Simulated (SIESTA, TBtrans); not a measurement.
**Green-function transport: point contact of two Ag(111) tips, apexes (Ag and Ag) 2.78 Å apart as built, 3 x 3 cell, first of a series**

The experiment to be met: in break junctions of the monovalent metals, Ag among them, the last plateau before tunnelling lies close to 1 G0 and is taken as a one-atom contact (Quantum properties of atomic-sized conductors (review, 2002), arXiv cond-mat/0208239). Aim: the trend of the conductance over a series that starts from point contact of two Ag(111) tips, apexes (Ag and Ag) 2.78 Å apart as built, 3 x 3 cell. The current runs along the third cell vector; the first and last atoms are layers of the leads.

Method: PBE, numerical atomic orbitals (SZP), PseudoDojo norm-conserving files converted to PSML; Green functions with half-infinite leads, in the first sound run; inputs show where later runs differ, in SIESTA 5.4.2 and TBtrans 5.4.2.

### Step 1. The structure

The cell holds 71 atoms: 71 Ag. Cell: a = 8.803 Å, b = 8.803 Å, c = 26.500 Å, α = 90.0°, β = 90.0°, γ = 60.0°. Regions: left electrode layer, 27 atoms (27 Ag); scattering region, 17 atoms (17 Ag); right electrode layer, 27 atoms (27 Ag). The structure's axis is c.

Coordinates:

```
Ag
1.0
     8.80348    0.00000    0.00000
     4.40174    7.62404    0.00000
     0.00000    0.00000   26.50044
Ag
71
Cartesian
  0.0000 0.0000 1.1980
  1.4672 2.5413 1.1980
  2.9345 5.0827 1.1980
  2.9345 0.0000 1.1980
  4.4017 2.5413 1.1980
  5.8690 5.0827 1.1980
  5.8690 0.0000 1.1980
  7.3362 2.5413 1.1980
  8.8035 5.0827 1.1980
  1.4672 0.8471 3.5940
  2.9345 3.3885 3.5940
  4.4017 5.9298 3.5940
  4.4017 0.8471 3.5940
  5.8690 3.3885 3.5940
  7.3362 5.9298 3.5940
  7.3362 0.8471 3.5940
  8.8035 3.3885 3.5940
  10.2707 5.9298 3.5940
  2.9345 1.6942 5.9900
  4.4017 4.2356 5.9900
  5.8690 6.7769 5.9900
  5.8690 1.6942 5.9900
  7.3362 4.2356 5.9900
  8.8035 6.7769 5.9900
  8.8035 1.6942 5.9900
  10.2707 4.2356 5.9900
  11.7380 6.7769 5.9900
  4.4017 2.5413 8.3860
  7.3362 2.5413 8.3860
  5.8690 5.0827 8.3860
  5.8690 3.3885 10.6622
  5.8690 3.3885 13.4422
  4.4017 2.5413 15.7184
  7.3362 2.5413 15.7184
  5.8690 5.0827 15.7184
  2.9345 1.6942 18.1144
  4.4017 4.2356 18.1144
  5.8690 6.7769 18.1144
  5.8690 1.6942 18.1144
  7.3362 4.2356 18.1144
  8.8035 6.7769 18.1144
  8.8035 1.6942 18.1144
  10.2707 4.2356 18.1144
  11.7380 6.7769 18.1144
  0.0000 0.0000 20.5104
  1.4672 2.5413 20.5104
  2.9345 5.0827 20.5104
  2.9345 0.0000 20.5104
  4.4017 2.5413 20.5104
  5.8690 5.0827 20.5104
  5.8690 0.0000 20.5104
  7.3362 2.5413 20.5104
  8.8035 5.0827 20.5104
  1.4672 0.8471 22.9064
  2.9345 3.3885 22.9064
  4.4017 5.9298 22.9064
  4.4017 0.8471 22.9064
  5.8690 3.3885 22.9064
  7.3362 5.9298 22.9064
  7.3362 0.8471 22.9064
  8.8035 3.3885 22.9064
  10.2707 5.9298 22.9064
  2.9345 1.6942 25.3024
  4.4017 4.2356 25.3024
  5.8690 6.7769 25.3024
  5.8690 1.6942 25.3024
  7.3362 4.2356 25.3024
  8.8035 6.7769 25.3024
  8.8035 1.6942 25.3024
  10.2707 4.2356 25.3024
  11.7380 6.7769 25.3024
```

### Step 2. Bulk run of the lead

First the electrode alone: a periodic run of one principal layer, saved for the self-energies. Its Fermi level is the reference for all that follows.

Contents of ELEC.fdf:

```
SystemLabel ELEC
NumberOfAtoms 27
NumberOfSpecies 1
%block ChemicalSpeciesLabel
  1 47 Ag
%endblock ChemicalSpeciesLabel
LatticeConstant 1.0 Ang
%block LatticeVectors
  8.803479 0.000000 0.000000
  4.401740 7.624037 0.000000
  0.000000 0.000000 7.188011
%endblock LatticeVectors
AtomicCoordinatesFormat Ang
%block AtomicCoordinatesAndAtomicSpecies
  0.000000 0.000000 1.198002 1
  1.467247 2.541346 1.198002 1
  2.934493 5.082691 1.198002 1
  2.934493 0.000000 1.198002 1
  4.401740 2.541346 1.198002 1
  5.868986 5.082691 1.198002 1
  5.868986 0.000000 1.198002 1
  7.336233 2.541346 1.198002 1
  8.803479 5.082691 1.198002 1
  1.467247 0.847115 3.594005 1
  2.934493 3.388461 3.594005 1
  4.401740 5.929806 3.594005 1
  4.401740 0.847115 3.594005 1
  5.868986 3.388461 3.594005 1
  7.336233 5.929806 3.594005 1
  7.336233 0.847115 3.594005 1
  8.803479 3.388461 3.594005 1
  10.270726 5.929806 3.594005 1
  2.934493 1.694230 5.990009 1
  4.401740 4.235576 5.990009 1
  5.868986 6.776922 5.990009 1
  5.868986 1.694230 5.990009 1
  7.336233 4.235576 5.990009 1
  8.803479 6.776922 5.990009 1
  8.803479 1.694230 5.990009 1
  10.270726 4.235576 5.990009 1
  11.737973 6.776922 5.990009 1
%endblock AtomicCoordinatesAndAtomicSpecies
XC.Functional GGA
XC.Authors PBE
PAO.BasisSize SZP
PAO.EnergyShift 0.01 Ry
PAO.SplitNorm 0.15
Mesh.Cutoff 300 Ry
ElectronicTemperature 300 K
Spin non-polarized
MaxSCFIterations 200
SCF.MustConverge true
SCF.DM.Tolerance 0.0001
SCF.H.Tolerance 0.001 eV
SCF.Mixer.Method Pulay
SCF.Mixer.Weight 0.05
SCF.Mixer.History 10
WriteMullikenPop 1
%block kgrid.MonkhorstPack
  4 0 0 0.0
  0 4 0 0.0
  0 0 14 0.0
%endblock kgrid.MonkhorstPack
Diag.ParallelOverK true
TS.HS.Save true
TS.DE.Save true
```

Run with:

```console
OMP_NUM_THREADS=1 mpirun -n 8 siesta ELEC.fdf > s0.lead.out
```

Output:

```text
[set-up: chosen lines alone; mixer, timer, moment and ruler lines and repeats of a warning are left out throughout]
                           *  WELCOME TO SIESTA  *
reinit: Reading from file ELEC.fdf
reinit: System Label: ELEC
Semicore shell(s) with  8 electrons included in the valence for Ag
%block PAO.Basis                 # Define Basis set
# WARNING: This information might be incomplete!
Ag                    5                    # Species label, number of l-shells
 n=4   0   1                         # n, l, Nzeta
   2.481
   1.000
 n=5   0   1                         # n, l, Nzeta
   6.899
   1.000
 n=4   1   1                         # n, l, Nzeta
   2.799
   1.000
 n=5   1   1                         # n, l, Nzeta
   6.899
   1.000
 n=4   2   1                         # n, l, Nzeta
   4.369
   1.000
%endblock PAO.Basis
siesta: System type = bulk
initatomlists: Number of atoms, orbitals, and projectors:     27   351   486
redata: Spin configuration                          = none
redata: Mesh Cutoff                                 =   300.0000 Ry
redata: Max. number of SCF Iter                     =      200
Total number of electrons:   513.000000
siesta: k-grid: Number of k-points = 124
Attempting to read DM from file... Failed...
InitMesh: MESH = 80 x 80 x 80 = 512000
InitMesh: Mesh cutoff (required, used) =   300.000   304.307 Ry
[...]
iscf     Eharris(eV)        E_KS(eV)     FreeEng(eV)     dDmax    Ef(eV) dHmax(eV)
   scf:    1  -113692.643939  -113805.888426  -113805.920078  0.666515 -0.287893  9.999931
   scf:    2  -113825.047538  -113815.593925  -113815.622587  0.026678 -0.516867  9.024417
   scf:    3  -113879.259071  -113855.737619  -113855.757391  0.182189 -2.064332  0.510703
   scf:    4  -113854.921437  -113855.478560  -113855.498284  0.019765 -2.242193  0.789373
   scf:    5  -113856.031737  -113855.792670  -113855.811731  0.009812 -2.232257  0.246061
   scf:    6  -113855.807378  -113855.810112  -113855.829643  0.005162 -2.178408  0.101061
   scf:    7  -113855.813503  -113855.811844  -113855.831329  0.000315 -2.180951  0.081205
   scf:    8  -113855.812474  -113855.812160  -113855.831636  0.000065 -2.181287  0.077426
   scf:    9  -113855.817289  -113855.815204  -113855.834527  0.001136 -2.189442  0.008638
mix: Pulay -- inversion failed, > SVD [rank/size] 3 / 8
   scf:   10  -113855.815247  -113855.815226  -113855.834545  0.000040 -2.189853  0.006016
   scf:   11  -113855.815250  -113855.815238  -113855.834554  0.000028 -2.190015  0.004384
   scf:   12  -113855.815254  -113855.815246  -113855.834559  0.000022 -2.190132  0.003095
   scf:   13  -113855.815267  -113855.815257  -113855.834564  0.000052 -2.190445  0.000044
SCF Convergence by DM+H criterion
max |DM_out - DM_in|         :     0.0000518809
max |H_out - H_in|      (eV) :     0.0000435714
SCF cycle converged after 13 iterations
[...]
siesta: E_KS(eV) =          -113855.8153
[...]
Max    0.003285    constrained
[...]
siesta: Final energy (eV):
siesta:  Band Struct. =  -16385.983070
siesta:       Kinetic =   38757.754103
siesta:       Hartree =   26692.968815
siesta:         Edftu =       0.000000
siesta:       Eso     =       0.000000
siesta:    Ext. field =       0.000000
siesta:         Exch. =  -16056.502418
siesta:         Corr. =    -929.559359
siesta:     Bulk bias =       0.000000
siesta:   Exch.-corr. =  -16986.061776
siesta:  Ion-electron =  -94321.973258
siesta:       Ion-ion =  -67998.503141
siesta:       Ekinion =       0.000000
siesta: D3 dispersion =       0.000000
siesta:         Total = -113855.815257
siesta:         Fermi =      -2.190445
[...]
WARNING: BASIS_ENTHALPY and BASIS_HARRIS_ENTHALPY files are deprecated. They will be removed in future releases.
[...]
Mulliken Atomic Populations:
Atom #   charge [q] valence [e]  Species
     1     0.000025   18.999975  Ag
     2    -0.000006   19.000006  Ag
     3    -0.000006   19.000006  Ag
     4    -0.000006   19.000006  Ag
     5     0.000007   18.999993  Ag
     6    -0.000006   19.000006  Ag
     7    -0.000006   19.000006  Ag
     8    -0.000006   19.000006  Ag
     9     0.000002   18.999998  Ag
    10    -0.000003   19.000003  Ag
    11    -0.000000   19.000000  Ag
    12    -0.000004   19.000004  Ag
    13    -0.000000   19.000000  Ag
    14    -0.000000   19.000000  Ag
    15     0.000005   18.999995  Ag
    16    -0.000003   19.000003  Ag
    17     0.000005   18.999995  Ag
    18     0.000005   18.999995  Ag
    19     0.000002   18.999998  Ag
    20     0.000002   18.999998  Ag
    21    -0.000001   19.000001  Ag
    22     0.000002   18.999998  Ag
    23    -0.000003   19.000003  Ag
    24    -0.000003   19.000003  Ag
    25    -0.000001   19.000001  Ag
    26    -0.000003   19.000003  Ag
    27    -0.000001   19.000001  Ag
--------------------
 Total     0.000000
[...]
Job completed
Job completed
```

Run time: 73 s. Hardware: 8 MPI ranks of Intel Xeon at 2.70GHz, shared host; peak memory 1.7 GiB.

Numbers from this step:

```yaml
free_energy: -113855.8346 eV
fermi_energy: -2.190 eV
orbitals: 351
largest_coupling_past_the_next_principal_layer: 0 eV
```

SIESTA lists orbital radii in bohr. The longest on the lead's atoms, 6.90 bohr, is 3.65 Å, so two such orbitals overlap up to 7.30 Å; the nearest atoms of layers two apart are 9.73 Å apart. The projectors of the pseudopotentials let the Hamiltonian reach a little farther than the overlap.

The open system couples each principal layer to its neighbours alone. The stored Hamiltonian has no element past the next layer.

### Step 3. Self-consistent junction, 0 V, case apex distance 2.78 Å

This step: PBE, numerical atomic orbitals (SZP), PseudoDojo norm-conserving files converted to PSML; periodic run of the junction (SIESTA 5.4.2).

The junction runs as a periodic cell, and its Hamiltonian is saved for the transmission.

Contents of DEV.fdf:

```
SystemLabel DEV
NumberOfAtoms 71
NumberOfSpecies 1
%block ChemicalSpeciesLabel
  1 47 Ag
%endblock ChemicalSpeciesLabel
LatticeConstant 1.0 Ang
%block LatticeVectors
  8.803479 0.000000 0.000000
  4.401740 7.624037 0.000000
  0.000000 0.000000 26.500436
%endblock LatticeVectors
AtomicCoordinatesFormat Ang
%block AtomicCoordinatesAndAtomicSpecies
  0.000000 0.000000 1.198002 1
  1.467247 2.541346 1.198002 1
  2.934493 5.082691 1.198002 1
  2.934493 0.000000 1.198002 1
  4.401740 2.541346 1.198002 1
  5.868986 5.082691 1.198002 1
  5.868986 0.000000 1.198002 1
  7.336233 2.541346 1.198002 1
  8.803479 5.082691 1.198002 1
  1.467247 0.847115 3.594005 1
  2.934493 3.388461 3.594005 1
  4.401740 5.929806 3.594005 1
  4.401740 0.847115 3.594005 1
  5.868986 3.388461 3.594005 1
  7.336233 5.929806 3.594005 1
  7.336233 0.847115 3.594005 1
  8.803479 3.388461 3.594005 1
  10.270726 5.929806 3.594005 1
  2.934493 1.694230 5.990009 1
  4.401740 4.235576 5.990009 1
  5.868986 6.776922 5.990009 1
  5.868986 1.694230 5.990009 1
  7.336233 4.235576 5.990009 1
  8.803479 6.776922 5.990009 1
  8.803479 1.694230 5.990009 1
  10.270726 4.235576 5.990009 1
  11.737973 6.776922 5.990009 1
  4.401740 2.541346 8.386013 1
  7.336233 2.541346 8.386013 1
  5.868986 5.082691 8.386013 1
  5.868986 3.388461 10.662216 1
  5.868986 3.388461 13.442216 1
  4.401740 2.541346 15.718420 1
  7.336233 2.541346 15.718420 1
  5.868986 5.082691 15.718420 1
  2.934493 1.694230 18.114423 1
  4.401740 4.235576 18.114423 1
  5.868986 6.776922 18.114423 1
  5.868986 1.694230 18.114423 1
  7.336233 4.235576 18.114423 1
  8.803479 6.776922 18.114423 1
  8.803479 1.694230 18.114423 1
  10.270726 4.235576 18.114423 1
  11.737973 6.776922 18.114423 1
  0.000000 0.000000 20.510427 1
  1.467247 2.541346 20.510427 1
  2.934493 5.082691 20.510427 1
  2.934493 0.000000 20.510427 1
  4.401740 2.541346 20.510427 1
  5.868986 5.082691 20.510427 1
  5.868986 0.000000 20.510427 1
  7.336233 2.541346 20.510427 1
  8.803479 5.082691 20.510427 1
  1.467247 0.847115 22.906430 1
  2.934493 3.388461 22.906430 1
  4.401740 5.929806 22.906430 1
  4.401740 0.847115 22.906430 1
  5.868986 3.388461 22.906430 1
  7.336233 5.929806 22.906430 1
  7.336233 0.847115 22.906430 1
  8.803479 3.388461 22.906430 1
  10.270726 5.929806 22.906430 1
  2.934493 1.694230 25.302434 1
  4.401740 4.235576 25.302434 1
  5.868986 6.776922 25.302434 1
  5.868986 1.694230 25.302434 1
  7.336233 4.235576 25.302434 1
  8.803479 6.776922 25.302434 1
  8.803479 1.694230 25.302434 1
  10.270726 4.235576 25.302434 1
  11.737973 6.776922 25.302434 1
%endblock AtomicCoordinatesAndAtomicSpecies
XC.Functional GGA
XC.Authors PBE
PAO.BasisSize SZP
PAO.EnergyShift 0.01 Ry
PAO.SplitNorm 0.15
Mesh.Cutoff 300 Ry
ElectronicTemperature 300 K
Spin non-polarized
MaxSCFIterations 200
SCF.MustConverge true
SCF.DM.Tolerance 0.0001
SCF.H.Tolerance 0.001 eV
SCF.Mixer.Method Pulay
SCF.Mixer.Weight 0.05
SCF.Mixer.History 10
WriteMullikenPop 1
%block kgrid.MonkhorstPack
  4 0 0 0.0
  0 4 0 0.0
  0 0 2 0.0
%endblock kgrid.MonkhorstPack
%block TS.Elecs
  Left
  Right
%endblock TS.Elecs
%block TS.Elec.Left
  HS ELEC.TSHS
  DM-init bulk
  chemical-potential Left
  semi-inf-direction -A3
  electrode-position 1
  bulk true
  Eta 0.0001 eV
  Out-of-core false
  tbt.Out-of-core false
%endblock TS.Elec.Left
%block TS.Elec.Right
  HS ELEC.TSHS
  DM-init bulk
  chemical-potential Right
  semi-inf-direction +A3
  electrode-position end -1
  bulk true
  Eta 0.0001 eV
  Out-of-core false
  tbt.Out-of-core false
%endblock TS.Elec.Right
%block TS.ChemPots
  Left
  Right
%endblock TS.ChemPots
%block TS.ChemPot.Left
  mu V/2
  contour.eq
    begin
      C-Left
      T-Left
    end
%endblock TS.ChemPot.Left
%block TS.Contour.C-Left
  part circle
  from -110.0 eV + V/2 to -10 kT + V/2
  points 40
  method g-legendre
%endblock TS.Contour.C-Left
%block TS.Contour.T-Left
  part tail
  from prev to inf
  points 10
  method g-fermi
%endblock TS.Contour.T-Left
%block TS.ChemPot.Right
  mu -V/2
  contour.eq
    begin
      C-Right
      T-Right
    end
%endblock TS.ChemPot.Right
%block TS.Contour.C-Right
  part circle
  from -110.0 eV - V/2 to -10 kT - V/2
  points 40
  method g-legendre
%endblock TS.Contour.C-Right
%block TS.Contour.T-Right
  part tail
  from prev to inf
  points 10
  method g-fermi
%endblock TS.Contour.T-Right
TS.Elecs.Neglect.Principal true
TS.Contours.Eq.Pole 2.5 eV
%block TS.Contours.nEq
  neq
%endblock TS.Contours.nEq
%block TS.Contour.nEq.neq
  part line
  from -|V|/2 - 5 kT to |V|/2 + 5 kT
  delta 0.02 eV
  method mid-rule
%endblock TS.Contour.nEq.neq
SaveElectrostaticPotential true
DM.UseSaveDM true
SolutionMethod diagon
TS.HS.Save true
```

Run with:

```console
OMP_NUM_THREADS=1 mpirun -n 8 siesta DEV.fdf > s0.scf0.out
```

Output:

```text
[set-up: chosen lines alone; mixer, timer, moment and ruler lines and repeats of a warning are left out throughout]
                           *  WELCOME TO SIESTA  *
reinit: Reading from file DEV.fdf
reinit: System Label: DEV
Semicore shell(s) with  8 electrons included in the valence for Ag
# WARNING: This information might be incomplete!
siesta: System type = bulk
initatomlists: Number of atoms, orbitals, and projectors:     71   923  1278
redata: Spin configuration                          = none
redata: Mesh Cutoff                                 =   300.0000 Ry
redata: Max. number of SCF Iter                     =      200
Total number of electrons:  1349.000000
siesta: k-grid: Number of k-points = 23
Attempting to read DM from file... Failed...
InitMesh: MESH = 80 x 80 x 288 = 1843200
InitMesh: Mesh cutoff (required, used) =   300.000   304.307 Ry
[...]
iscf     Eharris(eV)        E_KS(eV)     FreeEng(eV)     dDmax    Ef(eV) dHmax(eV)
   scf:    1  -298593.196772  -299126.297742  -299126.358650  0.672722 -0.507886 37.100236
   scf:    2  -298692.616091  -299139.795956  -299139.826447  0.173284 -1.109420 41.185929
   scf:    3  -299296.558143  -299287.568856  -299287.652679  0.143841 -1.080714 10.558349
   scf:    4  -299377.012954  -299338.321521  -299338.384147  0.076640 -1.716236 12.099418
   scf:    5  -299364.875127  -299352.869602  -299352.922766  0.022820 -1.869490  7.737622
   scf:    6  -299377.790474  -299377.169194  -299377.210132  0.120045 -2.597490  7.648613
   scf:    7  -299384.062554  -299381.404057  -299381.445307  0.007198 -2.556957  3.348561
   scf:    8  -299379.145227  -299381.966331  -299382.011689  0.013528 -2.554751  2.578561
   scf:    9  -299381.663981  -299382.679166  -299382.724078  0.012124 -2.542484  1.381072
   scf:   10  -299382.409625  -299382.551508  -299382.596103  0.000646 -2.544648  1.775821
   scf:   11  -299383.017003  -299382.839020  -299382.885410  0.008883 -2.541588  0.903151
   scf:   12  -299382.719992  -299382.881761  -299382.928982  0.003998 -2.531196  0.610588
   scf:   13  -299382.928709  -299382.914862  -299382.961802  0.001350 -2.532303  0.167965
   scf:   14  -299382.918240  -299382.917391  -299382.964349  0.000624 -2.536511  0.042072
   scf:   15  -299382.906213  -299382.914104  -299382.960994  0.000782 -2.541264  0.187222
   scf:   16  -299382.917844  -299382.917885  -299382.964831  0.000504 -2.540082  0.016166
   scf:   17  -299382.917921  -299382.917926  -299382.964860  0.000103 -2.540808  0.011641
   scf:   18  -299382.918066  -299382.918002  -299382.964922  0.000204 -2.542293  0.003710
   scf:   19  -299382.918005  -299382.918006  -299382.964924  0.000029 -2.542589  0.004855
   scf:   20  -299382.918017  -299382.918012  -299382.964926  0.000016 -2.542718  0.001709
   scf:   21  -299382.918030  -299382.918021  -299382.964928  0.000025 -2.543011  0.000884
SCF Convergence by DM+H criterion
max |DM_out - DM_in|         :     0.0000248372
max |H_out - H_in|      (eV) :     0.0008838479
SCF cycle converged after 21 iterations
[...]
siesta: E_KS(eV) =          -299382.9180
[...]
Max    0.731004    constrained
[...]
siesta: Final energy (eV):
siesta:  Band Struct. =  -43393.411211
siesta:       Kinetic =  102062.294956
siesta:       Hartree =  464999.722970
siesta:         Edftu =       0.000000
siesta:       Eso     =       0.000000
siesta:    Ext. field =       0.000000
siesta:         Exch. =  -42240.789140
siesta:         Corr. =   -2435.404120
siesta:     Bulk bias =       0.000000
siesta:   Exch.-corr. =  -44676.193261
siesta:  Ion-electron =-1038086.499258
siesta:       Ion-ion =  216317.756572
siesta:       Ekinion =       0.000000
siesta: D3 dispersion =       0.000000
siesta:         Total = -299382.918021
siesta:         Fermi =      -2.543011
[...]
WARNING: BASIS_ENTHALPY and BASIS_HARRIS_ENTHALPY files are deprecated. They will be removed in future releases.
[...]
dhscf: Vacuum level (max, mean) =    1.161678    0.965504 eV
[...]
Job completed
Job completed
```

The job ended after 8.9 min (8 MPI ranks; peak memory 2 GiB).

Numbers from this step:

- free energy: -299382.9649 eV
- Fermi energy: -2.543 eV
- orbitals: 923
- lead step: 0.1667 eV

This run is periodic; the leads' self-energies come in only at the next step. Counted from each run's Fermi level, the end layer's on-site energies lie 0.17 eV from those of the bulk electrode, which is much: features of T(E) can be displaced by as much.

(Part 1 of 4 ends here.)

[Logs are printed without paths, hosts, clocks, repeated set-up lines and the standing remarks that a program may print on its own settings, such as how far it seeks lower states.]

[Hosts, paths, dates, database ids (printed as entryN), source tags and the programs' standing remarks are cut or masked in the printed files.]

[The hand estimate by Mott's formula is printed only where it lies within 25 % of the full integral.]
